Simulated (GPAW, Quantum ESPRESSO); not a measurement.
# Core-hole calculation of the Ni K edge in ZnNi (P4/mmm)

What does one-electron theory with a core hole give for the Ni K edge of ZnNi (P4/mmm)?

Main program and level: GPAW 26.7.0; X-ray absorption from dipole matrix elements to empty bands, plane-wave PAW LDA.

Most raw output is cut from this account.

The database entry behind the starting cell is an old determination (1936), so it need not match the best structure at ambient conditions.

**1. The structure**

The structure is tetragonal, space group P4/mmm (No. 123). Conventional cell: a = 2.754 Å, b = 2.754 Å, c = 3.214 Å, α = 90.00°, β = 90.00°, γ = 90.00°. Zn has 8 Ni at 2.52 Å and 4 Zn at 2.75 Å nearest. Nearest to Ni lie 8 Zn at 2.52 Å and 4 Ni at 2.75 Å. Farther neighbours are not listed.

Coordinates:

```xyz
2
Lattice="2.7542 0.0000 0.0000 0.0000 2.7542 0.0000 0.0000 0.0000 3.2140" Properties=species:S:1:pos:R:3 pbc="T T T"
Zn    1.3771    1.3771    1.6070
Ni    0.0000    0.0000    0.0000
```

**2. The field without a hole**

The ground state comes first: it tells whether the system has a gap, which decides how the excited electron is treated.

File scf.py:

```python
import numpy as np
from ase import Atoms
from ase.parallel import parprint, paropen
from gpaw import GPAW, PW, FermiDirac, Mixer, MixerDif, setup_paths
from gpaw.test import gen
setup_paths.insert(0, '.')
gen('Ni', name='nch1s', xcname='LDA', corehole=(1, 0, 0), write_xml=True)
from gpaw.mpi import world
world.barrier()

atoms = Atoms('ZnNi',
    cell=[[2.75418091, 0, 0],
     [0, 2.75418091, 0],
     [0, 0, 3.214]],
    scaled_positions=[[0.5, 0.5, 0.5],
     [0, 0, 0]],
    magmoms=[0.0, 2.0],
    pbc=True)
atoms.calc = calc = GPAW(legacy_gpaw=True, mode=PW(500, force_complex_dtype=True), xc='LDA', setups={1: 'nch1s'},
    kpts={'size': (9, 9, 8), 'gamma': True}, occupations=FermiDirac(0.05),
    charge=0, mixer=MixerDif(0.05, 8, 50), maxiter=150,
    convergence={'density': 0.0001, 'eigenstates': 1e-6}, txt='scf.txt')
energy = atoms.get_potential_energy() + calc.get_reference_energy()
ef = calc.get_fermi_level()
out = dict(energy=energy, fermi=ef, forces=atoms.get_forces().tolist(), magmoms=atoms.get_magnetic_moments().tolist())
parprint(f'all-electron energy {energy:.4f} eV, Fermi level {ef:.4f} eV')
ev = np.array([[calc.get_eigenvalues(k, s) for k in range(len(calc.get_ibz_k_points()))] for s in range(calc.get_number_of_spins())])
out['homo'], out['lumo'], out['counts'] = ev[ev < ef].max(), ev[ev > ef].min(), sorted(set((ev < ef).sum((0, 2)).tolist()))
out['filled'] = (ev[:, 0] < ef).sum(1).tolist()
import json
with paropen('out.json', 'w') as f:
    json.dump(out, f)
```

Started as:

```
> OMP_NUM_THREADS=1 mpirun -n 4 gpaw python scf.py
```

The job ended after 12 s (4 MPI ranks of Arm Neoverse V2, shared host; peak memory 0.23 GiB).

The mesh shows no gap, so the system is treated as a metal and the core electron is put at the Fermi level (neutral cell).

**3. Spectrum without a core hole, Ni atom 2**

Without a hole the spectrum is the empty density of states of the right symmetry on the absorber, weighted by matrix elements. It needs only the small cell and serves as the baseline. The data set with a hole of occupation 0 only carries the core orbital.

The absorber has 8 Zn at 2.52 Å, 4 Ni at 2.75 Å and 2 Ni at 3.21 Å (14-fold, site symmetry 4/mmm).

File xas.py:

```python
import numpy as np
from ase import Atoms
from ase.parallel import parprint, paropen
from gpaw import GPAW, PW, FermiDirac, Mixer, MixerDif, setup_paths
from gpaw.test import gen
setup_paths.insert(0, '.')
gen('Ni', name='nch1s', xcname='LDA', corehole=(1, 0, 0), write_xml=True)
from gpaw.mpi import world
world.barrier()

atoms = Atoms('ZnNi',
    cell=[[2.75418091, 0, 0],
     [0, 2.75418091, 0],
     [0, 0, 3.214]],
    scaled_positions=[[0.5, 0.5, 0.5],
     [0, 0, 0]],
    magmoms=[0.0, 2.0],
    pbc=True)
atoms.calc = calc = GPAW(legacy_gpaw=True, mode=PW(500, force_complex_dtype=True), xc='LDA', setups={1: 'nch1s'},
    kpts={'size': (12, 12, 11), 'gamma': True}, occupations=FermiDirac(0.1),
    charge=0, mixer=MixerDif(0.05, 8, 50), maxiter=150,
    convergence={'density': 0.0001, 'eigenstates': 1e-6}, txt='scf.txt')
energy = atoms.get_potential_energy() + calc.get_reference_energy()
ef = calc.get_fermi_level()
out = dict(energy=energy, fermi=ef, forces=atoms.get_forces().tolist(), magmoms=atoms.get_magnetic_moments().tolist())
parprint(f'all-electron energy {energy:.4f} eV, Fermi level {ef:.4f} eV')
ev = np.array([[calc.get_eigenvalues(k, s) for k in range(len(calc.get_ibz_k_points()))] for s in range(calc.get_number_of_spins())])
out['homo'], out['lumo'], out['counts'] = ev[ev < ef].max(), ev[ev > ef].min(), sorted(set((ev < ef).sum((0, 2)).tolist()))
out['filled'] = (ev[:, 0] < ef).sum(1).tolist()

from ase.units import Ha
from gpaw.xas import dipole_matrix_elements
nb = int(calc.get_number_of_electrons() / 2) + 23
top = nb
nscf = calc.fixed_density(kpts={'size': (7, 7, 6), 'gamma': True},
    convergence={'eigenstates': 1.0}, txt='nscf.txt')
nscf.diagonalize_full_hamiltonian(nbands=nb)
cell = atoms.cell.array
ops = [cell.T @ U.T @ np.linalg.inv(cell.T) for U in nscf.wfs.kd.symmetry.op_scc]
E = np.arange(-25, 34, 0.1)
fwhm = np.interp(E, [4, 25], [1.44, 3.5])
Y, X, zero, highest = 0, 0, 1e9, 1e9
for spin in range(nscf.get_number_of_spins()):
    wfs = nscf.wfs
    mine = wfs.bd.get_slice()  # this rank's bands
    A = dipole_matrix_elements(wfs.setups[1])
    eps = np.zeros((wfs.kd.nibzkpts, nb))
    d = np.zeros((3, A.shape[1], wfs.kd.nibzkpts, nb), complex)
    for kpt in wfs.kpt_u:
        if kpt.s == spin and 1 in kpt.P_ani:
            eps[kpt.k, mine] = kpt.eps_n * Ha
            d[:, :, kpt.k, mine] = (kpt.weight * wfs.nspins / 2) ** 0.5 * np.inner(A, kpt.P_ani[1])
    world.sum(eps)
    world.sum(d)
    T = np.einsum('amkn,bmkn->abkn', d, d.conj()).real
    T = sum(np.einsum('ai,ijkn,bj->abkn', R, T, R) for R in ops) / len(ops)
    empty = eps > ef
    zero, highest = min(zero, eps[empty].min()), min(highest, eps[:, top - 1].min())
    lines = [(eps, T, empty)] if spin == 0 else lines + [(eps, T, empty)]
for eps, T, empty in lines:
    f = np.einsum('aakn->akn', T).reshape(3, -1)
    x = eps.ravel() - zero
    w = np.interp(x, E, fwhm) / 2.35482
    g = np.exp(-0.5 * ((E[:, None] - x) / w) ** 2) / (w * (2 * np.pi) ** 0.5)
    Y = Y + (f * empty.ravel()) @ g.T
    X = X + (f * ~empty.ravel()) @ g.T
out.update(E=E.round(2).tolist(), xas=Y.tolist(), xes=X.tolist(), zero=zero, valid=highest - zero, nk=len(eps), nb=nb)
for i in range(0, len(E), 10):
    parprint(f'{E[i]:7.2f}', *(f'{v:10.3e}' for v in Y[:, i]))
import json
with paropen('out.json', 'w') as f:
    json.dump(out, f)
```

Started as:

```
> OMP_NUM_THREADS=1 mpirun -n 4 gpaw python xas.py
```

It took 32 s on 4 MPI ranks; peak memory 0.31 GiB.

The Ni K spectrum, Ni atom 2, no core hole (energy from the lowest empty level; intensity scaled to a mean of 1 over the first 20 eV; polarised curves are means over the symmetry-equivalent atoms):

| E (eV) | isotropic | ε ⊥ c | ε ∥ c |
| --- | --- | --- | --- |
| -2.0 | 0.00 | 0.00 | 0.00 |
| -1.4 | 0.01 | 0.01 | 0.01 |
| -0.8 | 0.06 | 0.06 | 0.07 |
| -0.2 | 0.23 | 0.21 | 0.26 |
| 0.4 | 0.44 | 0.41 | 0.48 |
| 1.0 | 0.52 | 0.51 | 0.56 |
| 1.6 | 0.50 | 0.47 | 0.56 |
| 2.2 | 0.52 | 0.48 | 0.59 |
| 2.8 | 0.55 | 0.54 | 0.56 |
| 3.4 | 0.52 | 0.50 | 0.55 |
| 4.0 | 0.52 | 0.44 | 0.70 |
| 4.6 | 0.58 | 0.47 | 0.81 |
| 5.2 | 0.66 | 0.56 | 0.86 |
| 5.8 | 0.80 | 0.70 | 0.98 |
| 6.4 | 0.90 | 0.82 | 1.04 |
| 7.0 | 0.85 | 0.82 | 0.90 |
| 7.6 | 0.76 | 0.78 | 0.71 |
| 8.2 | 0.79 | 0.82 | 0.74 |
| 8.8 | 0.94 | 0.94 | 0.95 |
| 9.4 | 1.05 | 1.04 | 1.06 |
| 10.0 | 1.05 | 1.08 | 0.99 |
| 10.6 | 1.02 | 1.09 | 0.87 |
| 11.2 | 1.03 | 1.11 | 0.86 |
| 11.8 | 1.11 | 1.18 | 0.98 |
| 12.4 | 1.23 | 1.26 | 1.16 |
| 13.0 | 1.33 | 1.34 | 1.32 |
| 13.6 | 1.41 | 1.39 | 1.43 |
| 14.2 | 1.42 | 1.40 | 1.47 |
| 14.8 | 1.39 | 1.35 | 1.46 |
| 15.4 | 1.35 | 1.31 | 1.43 |
| 16.0 | 1.36 | 1.34 | 1.40 |
| 16.6 | 1.42 | 1.45 | 1.37 |
| 17.2 | 1.48 | 1.56 | 1.34 |
| 17.8 | 1.49 | 1.59 | 1.30 |
| 18.4 | 1.44 | 1.53 | 1.26 |
| 19.0 | 1.36 | 1.43 | 1.21 |
| 19.6 | 1.27 | 1.33 | 1.14 |
| 20.2 | 1.20 | 1.26 | 1.07 |
| 20.8 | 1.13 | 1.20 | 0.99 |
| 21.4 | 1.05 | 1.13 | 0.90 |
| 22.0 | 0.98 | 1.04 | 0.85 |
| 22.6 | 0.93 | 0.96 | 0.85 |
| 23.2 | 0.92 | 0.93 | 0.90 |
| 23.8 | 0.96 | 0.94 | 1.00 |
| 24.4 | 1.02 | 0.97 | 1.12 |
| 25.0 | 1.08 | 1.00 | 1.23 |
| 25.6 | 1.10 | 1.01 | 1.30 |
| 26.2 | 1.10 | 0.99 | 1.32 |
| 26.8 | 1.07 | 0.96 | 1.31 |
| 27.4 | 1.04 | 0.93 | 1.27 |
| 28.0 | 1.01 | 0.91 | 1.22 |
| 28.6 | 1.00 | 0.90 | 1.18 |
| 29.2 | 1.00 | 0.91 | 1.16 |
| 29.8 | 1.01 | 0.93 | 1.15 |
| 30.4 | 1.02 | 0.96 | 1.15 |
| 31.0 | 1.03 | 0.98 | 1.14 |
| 31.6 | 1.03 | 0.99 | 1.10 |

Main maxima below 30 eV (height): 2.8 eV (0.55), 6.5 eV (0.90), 9.7 eV (1.06), 14.0 eV (1.42), 17.6 eV (1.50) and 25.8 eV (1.11). A K edge sees empty p states, which here mix into the lowest empty bands, so that weight starts at the zero.

The same matrix elements for filled bands give the Ni K emission of Ni atom 2 (ground-state approximation; energy from the lowest empty level, largest value 1):

| E (eV) | emission |
| --- | --- |
| -24.00 | 0.00 |
| -23.25 | 0.00 |
| -22.50 | 0.00 |
| -21.75 | 0.00 |
| -21.00 | 0.00 |
| -20.25 | 0.00 |
| -19.50 | 0.00 |
| -18.75 | 0.00 |
| -18.00 | 0.00 |
| -17.25 | 0.00 |
| -16.50 | 0.00 |
| -15.75 | 0.00 |
| -15.00 | 0.00 |
| -14.25 | 0.00 |
| -13.50 | 0.00 |
| -12.75 | 0.00 |
| -12.00 | 0.00 |
| -11.25 | 0.00 |
| -10.50 | 0.01 |
| -9.75 | 0.03 |
| -9.00 | 0.12 |
| -8.25 | 0.38 |
| -7.50 | 0.66 |
| -6.75 | 0.55 |
| -6.00 | 0.42 |
| -5.25 | 0.47 |
| -4.50 | 0.52 |
| -3.75 | 0.60 |
| -3.00 | 0.83 |
| -2.25 | 1.00 |
| -1.50 | 0.83 |
| -0.75 | 0.57 |
| 0.00 | 0.31 |
| 0.75 | 0.07 |
| 1.50 | 0.01 |
| 2.25 | 0.00 |
| 3.00 | 0.00 |

Emission maxima: -7.4 eV (0.67) and -2.2 eV (1.00).

**4. Supercell without a hole, the energy reference**

The photon energy needs a difference of total energies, so the cell and mesh of the coming hole run are first run without a hole.

scf.py, as its differences from that of step 2:

```diff
@@ -10,12 +10,26 @@
 
-atoms = Atoms('ZnNi',
-    cell=[[2.75418091, 0, 0],
-     [0, 2.75418091, 0],
-     [0, 0, 3.214]],
-    scaled_positions=[[0.5, 0.5, 0.5],
-     [0, 0, 0]],
-    magmoms=[0.0, 2.0],
+atoms = Atoms('Zn8Ni8',
+    cell=[[5.50836183, 0, 3.214],
+     [0, 5.50836183, 3.214],
+     [0, -5.50836183, 3.214]],
+    scaled_positions=[[0.25, 0.25, 0],
+     [0.25, 0.75, 0.5],
+     [0.25, 0.5, 0.75],
+     [0.25, 0, 0.25],
+     [0.75, 0.5, 0.25],
+     [0.75, 0.25, 0.5],
+     [0.75, 0, 0.75],
+     [0.75, 0.75, 0],
+     [0, 0, 0],
+     [0, 0.5, 0.5],
+     [0, 0.25, 0.75],
+     [0, 0.75, 0.25],
+     [0.5, 0.25, 0.25],
+     [0.5, 0, 0.5],
+     [0.5, 0.75, 0.75],
+     [0.5, 0.5, 0]],
+    magmoms=[0.0, 0.0, 0.0, 0.0, 0.0, 0.0, 0.0, 0.0, 2.0, 2.0, 2.0, 2.0, 2.0, 2.0, 2.0, 2.0],
     pbc=True)
-atoms.calc = calc = GPAW(legacy_gpaw=True, mode=PW(500, force_complex_dtype=True), xc='LDA', setups={1: 'nch1s'},
-    kpts={'size': (9, 9, 8), 'gamma': True}, occupations=FermiDirac(0.05),
+atoms.calc = calc = GPAW(legacy_gpaw=True, mode=PW(500, force_complex_dtype=True), xc='LDA', setups={8: 'nch1s'},
+    kpts={'size': (3, 3, 3), 'gamma': True}, occupations=FermiDirac(0.1),
     charge=0, mixer=MixerDif(0.05, 8, 50), maxiter=150,
```

Started as:

```
> OMP_NUM_THREADS=1 mpirun -n 4 gpaw python scf.py
```

The job ended after 1.8 min (4 MPI ranks; peak memory 0.53 GiB; 7.4 min of CPU time).

Reference energy: -720795.098 eV with the cores included.

**5. Spectrum with XCH, Ni atom 2**

The holes are 6.4 Å apart. In GPAW the data set carries the hole's charge, so charge=0 means a charged cell and charge=-1 a neutral one. The excited electron is kept in the cell, where it fills the lowest empty states and screens the hole. After the field has converged, empty bands are computed with the density fixed and the dipole matrix elements are summed.

xas.py, as its differences from that of step 3:

```diff
@@ -6,3 +6,3 @@
 setup_paths.insert(0, '.')
-gen('Ni', name='nch1s', xcname='LDA', corehole=(1, 0, 0), write_xml=True)
+gen('Ni', name='fch1s', xcname='LDA', corehole=(1, 0, 1), write_xml=True)
 from gpaw.mpi import world
@@ -10,13 +10,27 @@
 
-atoms = Atoms('ZnNi',
-    cell=[[2.75418091, 0, 0],
-     [0, 2.75418091, 0],
-     [0, 0, 3.214]],
-    scaled_positions=[[0.5, 0.5, 0.5],
-     [0, 0, 0]],
-    magmoms=[0.0, 2.0],
+atoms = Atoms('Zn8Ni8',
+    cell=[[5.50836183, 0, 3.214],
+     [0, 5.50836183, 3.214],
+     [0, -5.50836183, 3.214]],
+    scaled_positions=[[0.25, 0.25, 0],
+     [0.25, 0.75, 0.5],
+     [0.25, 0.5, 0.75],
+     [0.25, 0, 0.25],
+     [0.75, 0.5, 0.25],
+     [0.75, 0.25, 0.5],
+     [0.75, 0, 0.75],
+     [0.75, 0.75, 0],
+     [0, 0, 0],
+     [0, 0.5, 0.5],
+     [0, 0.25, 0.75],
+     [0, 0.75, 0.25],
+     [0.5, 0.25, 0.25],
+     [0.5, 0, 0.5],
+     [0.5, 0.75, 0.75],
+     [0.5, 0.5, 0]],
+    magmoms=[0.0, 0.0, 0.0, 0.0, 0.0, 0.0, 0.0, 0.0, 2.0, 2.0, 2.0, 2.0, 2.0, 2.0, 2.0, 2.0],
     pbc=True)
-atoms.calc = calc = GPAW(legacy_gpaw=True, mode=PW(500, force_complex_dtype=True), xc='LDA', setups={1: 'nch1s'},
-    kpts={'size': (12, 12, 11), 'gamma': True}, occupations=FermiDirac(0.1),
-    charge=0, mixer=MixerDif(0.05, 8, 50), maxiter=150,
+atoms.calc = calc = GPAW(legacy_gpaw=True, mode=PW(500, force_complex_dtype=True), xc='LDA', setups={8: 'fch1s'},
+    kpts={'size': (3, 3, 3), 'gamma': True}, occupations=FermiDirac(0.1),
+    charge=-1, mixer=MixerDif(0.05, 8, 50), maxiter=150,
     convergence={'density': 0.0001, 'eigenstates': 1e-6}, txt='scf.txt')
@@ -32,10 +46,9 @@
 from gpaw.xas import dipole_matrix_elements
-nb = int(calc.get_number_of_electrons() / 2) + 23
-top = nb
-nscf = calc.fixed_density(kpts={'size': (7, 7, 6), 'gamma': True},
-    convergence={'eigenstates': 1.0}, txt='nscf.txt')
-nscf.diagonalize_full_hamiltonian(nbands=nb)
+nb = int(calc.get_number_of_electrons() / 2) + 159
+top, nb = nb, nb + 8 + nb // 12
+nscf = calc.fixed_density(kpts={'size': (4, 4, 4), 'gamma': True}, nbands=nb,
+    convergence={'bands': top, 'eigenstates': 5e-3}, maxiter=60, txt='nscf.txt')
 cell = atoms.cell.array
 ops = [cell.T @ U.T @ np.linalg.inv(cell.T) for U in nscf.wfs.kd.symmetry.op_scc]
-E = np.arange(-25, 34, 0.1)
+E = np.arange(-6, 34, 0.1)
 fwhm = np.interp(E, [4, 25], [1.44, 3.5])
@@ -45,3 +58,3 @@
     mine = wfs.bd.get_slice()  # this rank's bands
-    A = dipole_matrix_elements(wfs.setups[1])
+    A = dipole_matrix_elements(wfs.setups[8])
     eps = np.zeros((wfs.kd.nibzkpts, nb))
@@ -49,5 +62,5 @@
     for kpt in wfs.kpt_u:
-        if kpt.s == spin and 1 in kpt.P_ani:
+        if kpt.s == spin and 8 in kpt.P_ani:
             eps[kpt.k, mine] = kpt.eps_n * Ha
-            d[:, :, kpt.k, mine] = (kpt.weight * wfs.nspins / 2) ** 0.5 * np.inner(A, kpt.P_ani[1])
+            d[:, :, kpt.k, mine] = (kpt.weight * wfs.nspins / 2) ** 0.5 * np.inner(A, kpt.P_ani[8])
     world.sum(eps)
```

Started as:

```
> OMP_NUM_THREADS=1 mpirun -n 4 gpaw python xas.py
```

Wall time 6.6 min (4 MPI ranks); peak memory 1.2 GiB.

[end of part 1 of 2]

[Logs are printed without paths, hosts, clocks, repeated set-up lines and the standing remarks that a program may print on its own settings, such as how far it seeks lower states.]

[Hosts, paths, dates, database ids (printed as entryN), source tags and the programs' standing remarks are cut or masked in the printed files.]

[Lists of maxima count a maximum above −3 eV only where it reaches 4 % of the highest in the window and stands out from its surroundings by 2 % of it (1.5 % where it reaches 55 %); shoulders and weaker maxima are passed over, and of the rest the first, up to two pre-edge ones and the few strongest are named.]

[This study's Quantum ESPRESSO runs used version 7.5.]
